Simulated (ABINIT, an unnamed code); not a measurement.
# Excitons of Mg2Si (Fm-3m) on ever denser meshes, part 3 of 3

Aim: the absorption spectrum of Mg2Si (Fm-3m) with electron-hole interaction, and what each part of the kernel does.

ABINIT 10.8.3 and the unnamed code; PBE and many-body steps on it, plane waves. Known limits of the many-body steps: not at the basis limit; mesh may overstate the screening; coarse k mesh; bindings not settled in the k mesh.

So far. Step 8 (Dielectric constant by perturbation theory): The field response gives a mean ε∞ of 15.34, which the model screening below takes as its input. Step 10 (Empty states on the mesh, 6×6×6 mesh, 27 bands): On this mesh the gap is 0.275 eV.

### Step 11. Denser, shifted k mesh (6×6×6)

This step: Bethe-Salpeter equation on PBE with a scissors shift, plane waves, norm-conserving pseudopotentials.

The input, run.abi:

```
acell 3*1.0 Angstrom
rprim 
  -0.000000000000 3.175000000000 3.175000000000
  3.175000000000 -0.000000000000 3.175000000000
  3.175000000000 3.175000000000 -0.000000000000
ntypat 2
znucl 12 14
natom 3
typat 1 1 2
xred 
  0.250000000000 0.250000000000 0.250000000000
  0.750000000000 0.750000000000 0.750000000000
  0.000000000000 0.000000000000 0.000000000000
pp_dirpath "pseudos"
pseudos "Mg.upf, Si.upf"
ecut 38
ngkpt 6 6 6
nshiftk 1
shiftk 0.11 0.21 0.31
kptopt 3
chksymbreak 0
istwfk *1
occopt 1
irdwfk 1
optdriver 99
bs_calctype 1
mbpt_sciss 0.433 eV
bs_loband 10
nband 18
bs_exchange_term 1
bs_coulomb_term 21
bs_coupling 0
bs_algorithm 2
bs_freq_mesh 0 8 0.05 eV
zcut 0.15 eV
ecuteps 3
ecutwfn 19
inclvkb 2
mdf_epsinf 15.34
irdden 1
bs_haydock_niter 300
bs_haydock_tol -0.02 0
indata_prefix "in"
outdata_prefix "out"
tmpdata_prefix "tmp"
```

Run with:

```sh
$ OMP_NUM_THREADS=1 mpirun -n 4 abinit run.abi > log
```

Numbers of over 12 decimals in the logs are rounded to 6 here.

The program printed:

```text
.Version 10.8.3 of ABINIT. v10.8.2 released Aug 2026.

 Symmetries : space group Fm -3 m (#225); Bravais cF (face-center cubic)
[... echo of the input left out ...]
== DATASET  1 ==================================================================
-   mpi_nproc: 4, omp_nthreads: 1 (-1 if OMP is not activated)

--- !DatasetInfo
iteration_state: {dtset: 1, }
dimensions: {natom: 3, nkpt: 216, mband: 18, nsppol: 1, nspinor: 1, nspden: 1, mpw: 1726, }
cutoff_energies: {ecut:  19.0, pawecutdg:  -1.0, }
[...]
0.0500  18.7604   0.0382  16.3234   0.0238  16.9718   0.0288
   0.1000  18.7792   0.0766  16.3352   0.0477  16.9861   0.0577
[...]
0.4000  19.1657   0.3218  16.5753   0.1975  17.2770   0.2406
   0.4500  19.2786   0.3672  16.6448   0.2244  17.3615   0.2739

== END DATASET(S) ==============================================================
================================================================================

 -outvars: echo values of variables after computation  --------
           etotal      0.0000000000E+00
            nband          18
             nkpt         216
          spgroup         225
 [... the other variables as echoed above ...]

 Calculation completed.
```

Numbers from this step:

```
direct gap of the transition levels : 2.451 eV
transitions in the window           : 3888
Coulomb term of one mesh cell       : 0.1111 eV
```

Mean over the three Cartesian directions of q; broadening 0.15 eV; transition window only. Limits: finite bands, cutoff and mesh; exciton not shown settled in the k mesh. The ε₂ by photon energy; read off at these points:

```
photon energy (eV)    BSE  no electron-hole interaction  Kohn-Sham, no shift
             0.000      0                             0                    0
             0.250  0.144                         0.119                0.191
             0.500  0.303                         0.248                0.407
             0.750  0.497                         0.401                0.681
             1.000  0.758                         0.598                 1.07
             1.250   1.15                         0.872                 1.70
             1.500   1.80                          1.29                 2.92
             1.750   3.09                          2.02                 6.06
             2.000   6.47                          3.52                 18.6
             2.250   20.8                          7.89                 36.1
             2.500   42.5                          24.4                 54.8
             2.650   47.1                          34.1                 59.7
             2.750   48.9                          41.2                 53.1
             2.800   49.0                          45.5                 45.9
             3.000   46.0                          57.6                 23.0
             3.100   36.2                          59.5                 18.5
             3.250   21.3                          43.3                 17.2
             3.500   13.0                          19.7                 15.5
             3.750   13.0                          17.4                 11.2
             4.000   10.2                          14.5                 9.28
             4.250   8.05                          10.5                 9.01
             4.500   7.45                          9.02                 7.58
             4.750   7.05                          8.78                 6.73
             5.000   6.56                          7.41                 5.57
             5.250   5.93                          6.32                 4.22
             5.500   5.03                          5.25                 3.61
             5.750   4.08                          3.93                 3.00
             6.000   3.99                          3.55                 2.28
             6.250   3.22                          2.72                 1.82
             6.500   2.93                          2.21                 1.46
             6.750   2.30                          1.69                 1.19
             7.000   1.91                          1.38                 1.10
             7.250   1.78                          1.18                0.981
             7.500   1.74                          1.07                0.764
             7.750   1.66                         0.926                0.663
```

### Step 12. Empty states on the mesh, 8×8×8 mesh, 27 bands

This step: DFT, PBE, plane waves, norm-conserving pseudopotentials.

The input, run.abi:

```
acell 3*1.0 Angstrom
rprim 
  -0.000000000000 3.175000000000 3.175000000000
  3.175000000000 -0.000000000000 3.175000000000
  3.175000000000 3.175000000000 -0.000000000000
ntypat 2
znucl 12 14
natom 3
typat 1 1 2
xred 
  0.250000000000 0.250000000000 0.250000000000
  0.750000000000 0.750000000000 0.750000000000
  0.000000000000 0.000000000000 0.000000000000
pp_dirpath "pseudos"
pseudos "Mg.upf, Si.upf"
ecut 38
ngkpt 8 8 8
nshiftk 1
shiftk 0.11 0.21 0.31
kptopt 3
chksymbreak 0
iscf -2
irdden 1
istwfk *1
nband 27
nbdbuf 4
tolwfr 1e-09
nstep 60
prtvol 0
indata_prefix "in"
outdata_prefix "out"
tmpdata_prefix "tmp"
```

The program printed:

```text
.Version 10.8.3 of ABINIT. v10.8.2 released Aug 2026.

 Symmetries : space group Fm -3 m (#225); Bravais cF (face-center cubic)
[... echo of the input left out ...]
== DATASET  1 ==================================================================
-   mpi_nproc: 4, omp_nthreads: 1 (-1 if OMP is not activated)

--- !DatasetInfo
iteration_state: {dtset: 1, }
dimensions: {natom: 3, nkpt: 512, mband: 27, nsppol: 1, nspinor: 1, nspden: 1, mpw: 4891, }
cutoff_energies: {ecut:  38.0, pawecutdg:  -1.0, }
[...]
-0.18366    0.14728    0.14982    0.15074    0.22258    0.24475    0.24653    0.24723
   0.35465    0.35906    0.39110    0.42008    0.42031    0.42505    0.56539    0.76923
   0.77079    0.77507    0.82918
 prteigrs : prtvol=0 or 1, do not print more k-points.

== END DATASET(S) ==============================================================
================================================================================

 -outvars: echo values of variables after computation  --------
            nband          27
             nkpt         512
          spgroup         225
 [... the other variables as echoed above ...]

 Calculation completed.
```

Numbers from this step:

- gap: 0.2435 eV
- k of the valence top: 0.0138, 0.0263, 0.0388
- k of the conduction bottom: 0.0138, -0.4737, -0.4612
- least direct gap: 1.955 eV
- k points computed: 512
- lowest point of the top converged band, above the valence top: 11.01 eV

On this mesh the gap is 0.244 eV.

### Step 13. Denser, shifted k mesh (8×8×8)

This step: Bethe-Salpeter equation on PBE with a scissors shift, plane waves, norm-conserving pseudopotentials.

Edit run.abi of step 12 so:

```diff
@@ -21,10 +21,23 @@
 chksymbreak 0
-iscf -2
+istwfk *1
+occopt 1
+irdwfk 1
+optdriver 99
+bs_calctype 1
+mbpt_sciss 0.433 eV
+bs_loband 10
+nband 16
+bs_exchange_term 1
+bs_coulomb_term 21
+bs_coupling 0
+bs_algorithm 2
+bs_freq_mesh 0 8 0.05 eV
+zcut 0.15 eV
+ecuteps 3
+ecutwfn 19
+inclvkb 2
+mdf_epsinf 15.34
 irdden 1
-istwfk *1
-nband 27
-nbdbuf 4
-tolwfr 1e-09
-nstep 60
-prtvol 0
+bs_haydock_niter 300
+bs_haydock_tol -0.02 0
 indata_prefix "in"
```

The program printed:

```text
.Version 10.8.3 of ABINIT. v10.8.2 released Aug 2026.

 Symmetries : space group Fm -3 m (#225); Bravais cF (face-center cubic)
[... echo of the input left out ...]
== DATASET  1 ==================================================================
-   mpi_nproc: 4, omp_nthreads: 1 (-1 if OMP is not activated)

--- !DatasetInfo
iteration_state: {dtset: 1, }
dimensions: {natom: 3, nkpt: 512, mband: 16, nsppol: 1, nspinor: 1, nspden: 1, mpw: 1728, }
cutoff_energies: {ecut:  19.0, pawecutdg:  -1.0, }
[...]
0.0500  17.3478   0.0342  15.1320   0.0214  15.6823   0.0254
   0.1000  17.3647   0.0685  15.1426   0.0429  15.6948   0.0508
[...]
0.4000  17.7105   0.2877  15.3585   0.1776  15.9509   0.2115
   0.4500  17.8115   0.3282  15.4210   0.2017  16.0253   0.2407

== END DATASET(S) ==============================================================
================================================================================

 -outvars: echo values of variables after computation  --------
           etotal      0.0000000000E+00
            nband          16
             nkpt         512
          spgroup         225
 [... the other variables as echoed above ...]

 Calculation completed.
```

This step gave:

- direct gap of the transition levels: 2.388 eV
- transitions in the window: 6144
- Coulomb term of one mesh cell: 0.08329 eV

### Step 14. Two recursion steps

Edit run.abi of step 13 so:

```diff
@@ -16,6 +16,6 @@
 ecut 38
-ngkpt 8 8 8
+ngkpt 4 4 4
 nshiftk 1
-shiftk 0.11 0.21 0.31
-kptopt 3
+shiftk 0 0 0
+kptopt 1
 chksymbreak 0
@@ -28,16 +28,14 @@
 bs_loband 10
-nband 16
+nband 14
 bs_exchange_term 1
-bs_coulomb_term 21
+bs_coulomb_term 11
 bs_coupling 0
 bs_algorithm 2
-bs_freq_mesh 0 8 0.05 eV
+bs_freq_mesh 0 5 0.05 eV
 zcut 0.15 eV
-ecuteps 3
+ecuteps 4
 ecutwfn 19
 inclvkb 2
-mdf_epsinf 15.34
-irdden 1
-bs_haydock_niter 300
-bs_haydock_tol -0.02 0
+irdscr 1
+bs_haydock_niter 2
 indata_prefix "in"
```

The program printed:

```text
.Version 10.8.3 of ABINIT. v10.8.2 released Aug 2026.

 Symmetries : space group Fm -3 m (#225); Bravais cF (face-center cubic)
[... echo of the input left out ...]
== DATASET  1 ==================================================================
-   mpi_nproc: 4, omp_nthreads: 1 (-1 if OMP is not activated)

--- !DatasetInfo
iteration_state: {dtset: 1, }
dimensions: {natom: 3, nkpt: 8, mband: 14, nsppol: 1, nspinor: 1, nspden: 1, mpw: 1724, }
cutoff_energies: {ecut:  19.0, pawecutdg:  -1.0, }
electrons: {nelect:   2.40000000E+01, charge:   0.00000000E+00, occopt:   1.00000000E+00, tsmear:   1.00000000E-02, }

 Exciton: Calculation of dielectric properties by solving the Bethe-Salpeter equation
 in frequency domain and reciprocal space on a transitions basis set.
 Based on a program developed by L. Reining, V. Olevano, F. Sottile,
 S. Albrecht, and G. Onida. Incorporated in ABINIT by M. Giantomassi.

.Using double precision arithmetic ; gwpc =  8

[... cell and pseudopotentials left out ...]
--------------------------------------------------------------------------------

 ==== K-mesh for the wavefunctions ====
 Number of points in the irreducible wedge :     8
[... list of points left out ...]
 Together with 48 symmetry operations and time-reversal symmetry
 yields    64 points in the full Brillouin Zone.

 ==== Q-mesh for the screening function ====
 Number of points in the irreducible wedge :     8
[... list of points left out ...]
 Together with 48 symmetry operations and time-reversal symmetry
 yields    64 points in the full Brillouin Zone.

 vcoul_init : cutoff-mode = AUXILIARY_FUNCTION
 q-points for optical limit:   1
     1)      0.000010    0.000020    0.000030
 setmesh: FFT mesh size selected  =    24x   24x   24
[...]
q = (  1.102636  0.000000  0.000000) [r.l.u.]
 q = (  0.000000  1.102636  0.000000) [r.l.u.]
 q = (  0.000000  0.000000  1.102636) [r.l.u.]
 q = (  0.000000  0.954911  0.954911) [r.l.u.]
 q = (  0.954911  0.000000  0.954911) [r.l.u.]
 q = (  0.954911  0.954911  0.000000) [r.l.u.]
 Number of electrons calculated from density =   23.9113; Expected =   24.0000
 average of density, n =  0.055354
 r_s =    1.6278
 omega_plasma =   22.6949 [eV]

. Writing resonant excitonic Hamiltonian on file out_BSR; file size=   0.00 [Gb].
 Writing KS-RPA macroscopic dielectric function without local fields to file: out_RPA_NLF_MDF
 Writing GW-RPA macroscopic dielectric function without local fields to file: out_GW_NLF_MDF
 WARNING: Haydock algorithm did not converge within   2.00E-02 after 2 iterations.
 WARNING: Haydock algorithm did not converge within   2.00E-02 after 2 iterations.
 WARNING: Haydock algorithm did not converge within   2.00E-02 after 2 iterations.
 WARNING: Haydock algorithm did not converge within   2.00E-02 after 2 iterations.
 WARNING: Haydock algorithm did not converge within   2.00E-02 after 2 iterations.
 WARNING: Haydock algorithm did not converge within   2.00E-02 after 2 iterations.
 Writing EXC Macroscopic dielectric function to file: out_EXC_MDF

 Macroscopic dielectric function:
 omega [eV] <KS_RPA_nlf>  <GW_RPA_nlf>  <BSE>
   0.0000  29.3522   0.0000  24.9358   0.0000  19.9858   0.0000
   0.0500  29.3653   0.0805  24.9437   0.0475  19.9748  -0.0738
   0.1000  29.4049   0.1616  24.9671   0.0952  19.9415  -0.1502
[...]
0.4000  30.2219   0.6874  25.4470   0.3973  19.1546  -0.8396
   0.4500  30.4624   0.7873  25.5866   0.4524  18.8846  -1.0381

== END DATASET(S) ==============================================================
================================================================================

 -outvars: echo values of variables after computation  --------
           etotal      0.0000000000E+00
            nband          14
             nkpt           8
          spgroup         225
 [... the other variables as echoed above ...]

 Calculation completed.
```

The run ended normally, though the input holds a fault or crude settings.

The fault put into this input: two recursion steps.

### Step 15. The runs together

```
                           run   mesh  transitions  broadening (eV)  direct gap (eV)  lowest state (eV)  binding (eV)  mesh cell's term (eV)  tallest peak (eV)  height
                      excitons  4×4×4         1152             0.15            2.294              2.189         0.106                  0.092               2.25    98.2
    triplet (no exchange term)  4×4×4          768             0.15            2.294              2.140         0.154                  0.092                  -       -
           beyond Tamm-Dancoff  4×4×4          768             0.15            2.294              2.190         0.104                  0.092               2.25    95.1
               model screening  4×4×4         1152             0.15            2.294                  -             -                  0.167               2.25    90.4
denser, shifted k mesh (6×6×6)  6×6×6         3888             0.15            2.451                  -             -                  0.111               2.80    49.0
denser, shifted k mesh (8×8×8)  8×8×8         6144             0.15            2.388                  -             -                  0.083               2.85    49.2
```

### Step 16. What came out

* excitons: lowest state 2.189 eV (not settled in the k mesh)
* triplet (no exchange term): lowest state 2.140 eV (not settled in the k mesh)
* beyond Tamm-Dancoff: lowest state 2.190 eV (not settled in the k mesh)
* model screening: tallest peak 2.2 eV
* denser, shifted k mesh (6×6×6): tallest peak 2.8 eV
* denser, shifted k mesh (8×8×8): tallest peak 2.9 eV

**Reading.** On the 4×4×4 mesh the lowest exciton lies at 2.189 eV, 0.106 eV below the direct gap; one cell of the mesh carries a screened Coulomb term of 0.09 eV, so this binding is not shown settled. Triplet (no exchange term), against «excitons (4×4×4)»: the lowest state moves by −0.049 eV (keys changed: nband, bs_exchange_term and bs_freq_mesh). Triplets are dark. Beyond Tamm-Dancoff, against «excitons (4×4×4)»: the lowest state stays within 0.01 eV (keys changed: nband, bs_coupling and bs_freq_mesh). Model screening, against «excitons (4×4×4)»: the tallest peak stays (keys changed: bs_coulomb_term, bs_algorithm, irdscr, mdf_epsinf, irdden, bs_haydock_niter and bs_haydock_tol). Denser, shifted k mesh (6×6×6), against «model screening (4×4×4)»: the tallest peak goes from 2.25 eV to 2.80 eV (keys changed: ngkpt, shiftk, kptopt and ecuteps). Denser, shifted k mesh (8×8×8), against «denser, shifted k mesh (6×6×6)»: the tallest peak goes from 2.80 eV to 2.85 eV (keys changed: ngkpt, nband and the band window). For «beyond Tamm-Dancoff» the program prints the energy to 0.01 eV alone, so further digits and smaller shifts mean nothing. A rigid shift treats all transitions alike. In the G0W0 table the openings from the upper filled bands to the empty bands at the same k run from +0.42 to +0.69 eV (median +0.69), where the shift is +0.43 eV, so peaks stand off by such differences. Lines within a few meV of each other can be one level split by numerical noise, or distinct levels. Screening is static and electronic alone, and only transitions inside the band window count.

[Paths, hosts, dates, memory and timing lines, banners, echoed tables and standing remarks are left out of the program output.]

[Logs are printed without paths, hosts, clocks, repeated set-up lines and the standing remarks that a program may print on its own settings, such as how far it seeks lower states.]

[Runs of the session that timed out or met a known fault of the program may be left out.]

[Hosts, paths, dates, database ids (printed as entryN), source tags and the programs' standing remarks are cut or masked in the printed files.]

[G0W0 gaps are taken among the corrected bands and points alone; a level outside them can change the order at an edge.]

[Where the unnamed code stands beside ABINIT at settings called matched, ABINIT's density can come from a denser mesh and the files from another edition; pairs whose starting gaps differed by over 0.03 eV were left out, so agreement reads better than it is.]
